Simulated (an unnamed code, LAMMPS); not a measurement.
# Molecular dynamics of liquid Li2CO3 at 1100 K (114 atoms)

Aim: follow liquid Li2CO3 at 1100 K (114 atoms) for a short time with forces from DFT, then look at structure and electrons in the last frame.

Method: Kohn-Sham DFT, r2SCAN, PAW (set soft_2), plane waves, in the unnamed code.

Most raw output is cut from this account.

### 1. Set-up

The cell holds 114 atoms: 19 C, 57 O and 38 Li. Cell: a = 10.916 Å, b = 10.916 Å, c = 10.916 Å, α = 90.0°, β = 90.0°, γ = 90.0°. 38 Li+, 19 CO3 2- placed at random, at 1.79 g/cm³; overlaps pushed apart, then 10 ps at 1500 K with harmonic planar carbonate ions with charges +1 on C and -1 on O; Joung-Cheatham ions (J. Phys. Chem. B 112, 9020 (2008)); charges of ions scaled by 0.8. Snapshot after 20 ps at 1100 K and fixed volume.

Limits known from the start: The starting topology of bonds comes from the classical model. Sampling is at Γ alone, for a cell whose shortest periodic width is 11 Å.

### 2. How the cell was made

A classical potential supplies the starting structure, since it reaches far longer times than DFT.

This step: classical MD, harmonic planar carbonate ions with charges +1 on C and -1 on O; Joung-Cheatham ions (J. Phys. Chem. B 112, 9020 (2008)); charges of ions scaled by 0.8 (LAMMPS 22 Jul 2025 - Update 4).

Contents of in.lmp:

```
# liquid Li2CO3
units real
atom_style full
boundary p p p
bond_style harmonic
angle_style harmonic
dihedral_style opls
improper_style harmonic
special_bonds lj 0 0 0.5 coul 0 0 0.75
read_data data.lmp
neigh_modify delay 0 every 1 check yes one 4000
comm_modify cutoff 12.0
timestep 0.5
thermo_style custom step time temp pe press density
thermo_modify norm yes
# push overlapping molecules apart
pair_style soft 2.6
pair_coeff * * 0.0
variable a equal ramp(1,60)
fix ad all adapt 1 pair soft a * * v_a
velocity all create 1500 476796 mom yes dist gaussian
fix lim all nve/limit 0.03
fix lan all langevin 1500 1500 50 476797 zero yes
thermo 1000
run 3000 post no
unfix ad
pair_style lj/cut/coul/long 9.0
pair_modify mix arithmetic tail yes
pair_coeff 1 1 0.0860 3.4000   # C
pair_coeff 2 2 0.1553 3.1660   # O
pair_coeff 3 3 0.3367 1.4094   # Li
kspace_style pppm 1.0e-4
thermo 100
minimize 1e-5 1e-3 300 3000
# [... 15 lines left out ...]
compute msd all msd com yes
thermo 5000
fix md all nvt temp 1100 1100 100
run 20000 post no
print "== T1100: mean square displacement over the hold $(c_msd[4]:%.2f) A^2"
unfix md
uncompute msd
write_dump all custom T1100.dump id type xs ys zs modify sort id
```

The run is started by

```bash
> lmp -in in.lmp -log none -nocite
```

The input also reads data.lmp (atoms, bonds and types; not printed here).

### 3. Single point at the start

The forces at the start show how far the geometry lies from a minimum of this functional.

Contents of input.yaml:

```yaml
crystal:
  lattice:
    - [10.9164, 0.0, 0.0]
    - [0.0, 10.9164, 0.0]
    - [0.0, 0.0, 10.9164]
  atoms:
    - { symbol: C, position: [0.89497, 0.72218, 0.837] }
    - { symbol: O, position: [0.95071, 0.68244, 0.74195] }
    - { symbol: O, position: [0.85196, 0.81765, 0.83497] }
    - { symbol: O, position: [0.83931, 0.65342, 0.90593] }
    - { symbol: C, position: [0.97156, 0.10052, 0.70965] }
    - { symbol: O, position: [0.97993, 0.1642, 0.61143] }
    - { symbol: O, position: [0.87416, 0.11484, 0.76424] }
    - { symbol: O, position: [0.0635, 0.03486, 0.73938] }
    - { symbol: C, position: [0.23655, 0.72223, 0.92366] }
    - { symbol: O, position: [0.34756, 0.74314, 0.94996] }
    - { symbol: O, position: [0.18821, 0.62255, 0.90726] }
    - { symbol: O, position: [0.18266, 0.82182, 0.89784] }
    - { symbol: C, position: [0.406, 0.89295, 0.28666] }
    - { symbol: O, position: [0.46416, 0.88871, 0.39221] }
    - { symbol: O, position: [0.40669, 0.97822, 0.21885] }
    - { symbol: O, position: [0.3346, 0.79725, 0.25614] }
    - { symbol: C, position: [0.18602, 0.68827, 0.53814] }
    - { symbol: O, position: [0.09903, 0.69634, 0.45679] }
    - { symbol: O, position: [0.19258, 0.76002, 0.62798] }
    - { symbol: O, position: [0.28525, 0.66635, 0.49242] }
    - { symbol: C, position: [0.01002, 0.64162, 0.17766] }
    - { symbol: O, position: [0.12034, 0.64709, 0.1861] }
    - { symbol: O, position: [0.9795, 0.53173, 0.16474] }
    - { symbol: O, position: [0.93253, 0.72992, 0.1706] }
    - { symbol: C, position: [0.08616, 0.0015, 0.13312] }
    - { symbol: O, position: [0.18192, 0.0511, 0.07956] }
    - { symbol: O, position: [0.97689, 0.02612, 0.07632] }
    - { symbol: O, position: [0.07378, 0.01966, 0.24788] }
    - { symbol: C, position: [0.40907, 0.37581, 0.03243] }
    - { symbol: O, position: [0.3882, 0.35575, 0.92383] }
    - { symbol: O, position: [0.45058, 0.28819, 0.09747] }
    - { symbol: O, position: [0.43312, 0.48877, 0.07053] }
    - { symbol: C, position: [0.58156, 0.66928, 0.68187] }
    - { symbol: O, position: [0.54612, 0.76972, 0.62794] }
    - { symbol: O, position: [0.53523, 0.63172, 0.7825] }
    - { symbol: O, position: [0.68153, 0.61258, 0.64926] }
    - { symbol: C, position: [0.43822, 0.25715, 0.5245] }
    - { symbol: O, position: [0.42001, 0.17778, 0.44435] }
    - { symbol: O, position: [0.33596, 0.29722, 0.56969] }
    - { symbol: O, position: [0.54324, 0.29561, 0.55897] }
    - { symbol: C, position: [0.68606, 0.34517, 0.88913] }
    - { symbol: O, position: [0.7019, 0.43858, 0.96094] }
    - { symbol: O, position: [0.67036, 0.24293, 0.93693] }
    - { symbol: O, position: [0.64925, 0.36131, 0.78787] }
    - { symbol: C, position: [0.61851, 0.88642, 0.08417] }
    - { symbol: O, position: [0.52714, 0.91118, 0.01036] }
    - { symbol: O, position: [0.62819, 0.76394, 0.0905] }
    - { symbol: O, position: [0.72962, 0.94347, 0.07159] }
    - { symbol: C, position: [0.88365, 0.42757, 0.51508] }
    - { symbol: O, position: [0.98962, 0.47073, 0.5398] }
    - { symbol: O, position: [0.82433, 0.35519, 0.57786] }
    - { symbol: O, position: [0.84209, 0.46288, 0.42174] }
    - { symbol: C, position: [0.18695, 0.35538, 0.3164] }
    - { symbol: O, position: [0.12689, 0.29363, 0.38995] }
    - { symbol: O, position: [0.20579, 0.29979, 0.22046] }
    - { symbol: O, position: [0.25634, 0.45486, 0.33278] }
    - { symbol: C, position: [0.77815, 0.19386, 0.28369] }
    - { symbol: O, position: [0.80888, 0.29081, 0.2301] }
    - { symbol: O, position: [0.86983, 0.13997, 0.29996] }
    - { symbol: O, position: [0.6865, 0.19166, 0.35283] }
    - { symbol: C, position: [0.05336, 0.35895, 0.88076] }
    - { symbol: O, position: [0.13617, 0.36965, 0.78849] }
    - { symbol: O, position: [0.07832, 0.34121, 0.98733] }
    - { symbol: O, position: [0.95829, 0.41847, 0.86439] }
    - { symbol: C, position: [0.38365, 0.05627, 0.75805] }
    - { symbol: O, position: [0.30833, 0.07849, 0.83902] }
    - { symbol: O, position: [0.48467, 0.11407, 0.74279] }
    - { symbol: O, position: [0.34295, 0.98682, 0.66873] }
    - { symbol: C, position: [0.84645, 0.85666, 0.42756] }
    - { symbol: O, position: [0.94165, 0.91989, 0.42709] }
    - { symbol: O, position: [0.75765, 0.85681, 0.34833] }
    - { symbol: O, position: [0.81931, 0.8065, 0.52522] }
    - { symbol: C, position: [0.59528, 0.53354, 0.30914] }
    - { symbol: O, position: [0.51373, 0.44641, 0.32447] }
    - { symbol: O, position: [0.61661, 0.58792, 0.40463] }
    - { symbol: O, position: [0.65867, 0.54259, 0.22443] }
    - { symbol: Li, position: [0.02059, 0.82692, 0.29863] }
    - { symbol: Li, position: [0.24894, 0.13072, 0.61492] }
    [... 30 atom lines left out ...]
    - { symbol: Li, position: [0.02514, 0.53591, 0.36362] }
    - { symbol: Li, position: [0.69274, 0.36421, 0.37445] }
    - { symbol: Li, position: [0.36018, 0.81988, 0.56853] }
    - { symbol: Li, position: [0.60477, 0.34859, 0.06734] }
    - { symbol: Li, position: [0.10186, 0.30972, 0.59143] }
    - { symbol: Li, position: [0.621, 0.4382, 0.6317] }
kpoints:
  mp_grid: { grid: [1, 1, 1] }
hamiltonian:
  xc: r2scan
scf:
  occupations: { method: fermi_dirac, width: 0.025 }
output:
  forces: true
  stress: true
```

The run is started by

```bash
> dft run input.yaml --threads 4 --pin off --max-ram 8192MiB --backend cpu --events-out ev --progress --plain --runs-dir out
```

Elapsed: 44 s, on 4 threads of Arm Neoverse V1, shared host; peak memory 3.3 GiB; 2.9 min of CPU time.

Numbers from this run:

- free energy: -45028.9838 eV
- free energy per atom: -394.9911 eV/atom
- SCF cycles: 11
- pressure: 4.895 GPa
- r.m.s. force component: 2.512 eV/Å
- longest force: 14.35 eV/Å
- Fermi energy: 3.376 eV

The r.m.s. force component of 2.5 eV/Å and the pressure of 4.9 GPa set the starting point.

Neighbours are counted within 2.58 Å (O-Li), 1.73 Å (O-C).

Length of the force by element and coordination:

```csv
element,coordination,atoms,mean length of the force (eV/Å),spread,least,most
C,all,19,5.25,2.45,1.70,9.41
Li,all,38,0.793,0.372,0.169,1.49
Li,2,2,0.503,0.064,0.439,0.567
Li,3,5,0.470,0.200,0.169,0.714
Li,4,14,0.862,0.354,0.410,1.49
Li,5,17,0.866,0.380,0.213,1.42
O,all,57,4.25,2.85,0.958,14.3
O,2,2,4.21,1.53,2.67,5.74
O,3,15,4.23,3.21,1.02,14.3
O,4,32,4.14,2.79,0.958,12.1
O,5,8,4.75,2.53,1.59,10.2
```

### 4. Dynamics started at 1100 K

Without a thermostat the total energy must stay constant, which tests forces and time step. The time step is 1.0 fs.

input.yaml: that of step 3 with these lines changed.

```diff
@@ -16 +16,8 @@
   stress: true
+md:
+  timestep: 1.0
+  n_steps: 100
+  ensemble: nve
+  temperature: 1100
+  initial_velocities: maxwell_boltzmann
+  seed: 83
```

Elapsed: 45 min, on 4 threads; peak memory 3.3 GiB.

The program notes that the SCF threshold is loose for the stress and it switched symmetry off.

The trajectory, sampled:

```csv
time (fs),T (K),potential (meV/atom),conserved (meV/atom)
0.0,1100,0.0,0.00
7.0,1667,-73.3,-0.61
13.0,1368,-34.6,-0.33
20.0,1245,-18.8,-0.17
27.0,1764,-85.9,-0.81
33.0,1529,-55.4,-0.40
40.0,1398,-38.5,-0.33
47.0,1345,-31.7,-0.37
53.0,1401,-39.0,-0.40
60.0,1378,-35.9,-0.37
67.0,1591,-63.4,-0.44
73.0,1505,-52.3,-0.41
80.0,1212,-14.5,-0.20
87.0,1685,-75.6,-0.65
93.0,1344,-31.6,-0.30
100.0,1447,-45.1,-0.59
```

Mean square displacement from the first frame to the last: C 0.23 Å², O 0.55 Å², Li 0.56 Å².

Mean square displacement against time lag:

```csv
time lag (fs),C (Å²),Li (Å²),O (Å²)
1.0,3.8e-4,4.1e-4,2.3e-4
3.0,0.00336,0.00370,0.00207
5.0,0.00895,0.0102,0.00562
7.0,0.0165,0.0199,0.0106
9.0,0.0250,0.0325,0.0167
11.0,0.0336,0.0478,0.0236
13.0,0.0415,0.0655,0.0309
15.0,0.0480,0.0854,0.0383
17.0,0.0526,0.107,0.0456
19.0,0.0555,0.130,0.0527
21.0,0.0568,0.155,0.0596
23.0,0.0569,0.180,0.0666
25.0,0.0564,0.206,0.0737
27.0,0.0557,0.232,0.0812
29.0,0.0551,0.258,0.0892
31.0,0.0547,0.283,0.0980
33.0,0.0547,0.308,0.107
35.0,0.0552,0.331,0.118
37.0,0.0563,0.354,0.129
39.0,0.0585,0.374,0.141
41.0,0.0619,0.393,0.153
43.0,0.0671,0.411,0.166
45.0,0.0741,0.426,0.179
47.0,0.0830,0.440,0.192
50.0,0.0989,0.457,0.211
```

Over the second half of 100 fs the temperature averages 1431 K with swings of 151 K r.m.s. The conserved energy stays within 0.83 meV/atom, peak to peak. From first frame to last Li has the largest mean square displacement, 0.56 Å² at the end; the farthest move is 1.54 Å. The mean temperature of 1431 K lies well off the 1100 K of the input: without a thermostat, the energy that the start releases heats the cell. The count of bonds goes from 217 in the first frame to 207 in the last, by one set of cutoffs: 40 pairs passed out of them and 30 came within. The run spans 0.10 ps, too short for its means to be equilibrium values.

### 5. Local order late in the run

The g(r) is a mean over the second half; what follows it is taken at the last frame.

Bonds before and after, by the cutoffs listed below:

```csv
pair,bonds before,bonds after,mean before (Å),mean after (Å),spread before (Å),spread after (Å)
O-Li,160,150,2.154,2.075,0.195,0.250
O-C,57,57,1.265,1.284,0.051,0.048
```

Density 1.79 g/cm³, 11.41 Å³ an atom.

Mean of 14 frames. g(r), total and by pair (bins of 0.2 Å):

```csv
r (Å),total,O-O,O-Li,O-C,Li-Li,Li-C,C-C
1.10,0.08,0.00,0.00,0.47,0.00,0.00,0.00
1.30,2.47,0.00,0.00,14.85,0.00,0.00,0.00
1.50,0.16,0.00,0.03,0.90,0.00,0.00,0.00
1.70,0.40,0.00,1.21,0.00,0.00,0.00,0.00
1.90,1.00,0.01,2.96,0.00,0.00,0.04,0.00
2.10,1.18,1.37,2.37,0.00,0.06,0.36,0.00
2.30,1.14,2.09,1.25,0.00,0.37,1.43,0.00
2.50,0.63,0.26,0.82,0.01,0.85,1.80,0.00
2.70,0.74,0.47,0.56,0.06,1.24,2.56,0.05
2.90,1.00,1.10,0.66,0.23,1.33,2.81,0.12
3.10,1.04,1.20,0.81,0.59,1.37,1.95,0.17
3.30,0.95,1.21,0.81,0.83,1.22,0.82,0.22
3.50,1.08,1.04,1.03,1.27,1.25,0.86,0.87
3.70,1.07,1.15,1.21,1.20,0.89,0.49,0.86
3.90,1.06,1.01,1.16,1.59,0.77,0.46,0.85
4.10,1.08,0.85,1.10,1.76,0.98,0.65,1.26
4.30,1.04,0.89,1.03,1.25,1.04,0.73,2.20
4.50,0.96,0.97,0.91,1.11,0.81,0.72,2.01
4.70,0.97,1.00,0.96,1.04,0.83,0.81,1.75
4.90,1.01,1.21,0.92,0.86,1.06,0.85,1.66
5.10,1.06,1.23,0.90,0.95,1.14,1.12,1.57
5.30,0.98,0.99,0.91,0.90,1.08,1.13,1.12
```

Bonds by pair of elements; cutoffs follow the first minimum of g(r), held within bounds set by covalent radii, and pairs that aren't listed don't count as bonded:

```csv
pair A-B,cutoff (Å),bonds,mean length (Å),spread (Å),shortest (Å),B about A,A about B
O-Li,2.58,150,2.08,0.25,1.60,2.63,3.95
O-C,1.73,57,1.28,0.048,1.20,1,3
```

How many atoms have how many bonded neighbours:

```csv
element,mean,2,3,4,5,6
C,3,0,19,0,0,0
Li,3.95,2,6,23,6,1
O,3.63,3,21,27,6,0
```

Bond angles (no mean is given where the spread exceeds 20°):

```csv
angle,count,mean (°),spread (°)
O-Li-O,233,-,-
C-O-Li,150,-,-
Li-O-Li,138,-,-
O-C-O,57,119,5.4
```

Bond length by coordination (bonds to H left out):

```csv
element,coordination,atoms,mean bond length (Å)
Li,2,2,2.12
Li,3,6,1.99
Li,4,23,2.07
Li,5,6,2.12
Li,6,1,2.14
O,2,3,1.57
O,3,21,1.79
O,4,27,1.87
O,5,6,2.00
```

First main peaks of g(r), for some of the pairs, lie near 2.2 Å (O-O), 1.9 Å (O-Li), 1.3 Å (O-C) and 2.8 Å (Li-C). By these cutoffs all C atoms have 3, 61 % of Li atoms have 4 and 47 % of O atoms have 4 bonded neighbours.

(Continued in part 2 of 2.)

[Logs are printed without paths, hosts, clocks, repeated set-up lines and the standing remarks that a program may print on its own settings, such as how far it seeks lower states.]

[Hosts, paths, dates, database ids (printed as entryN), source tags and the programs' standing remarks are cut or masked in the printed files.]
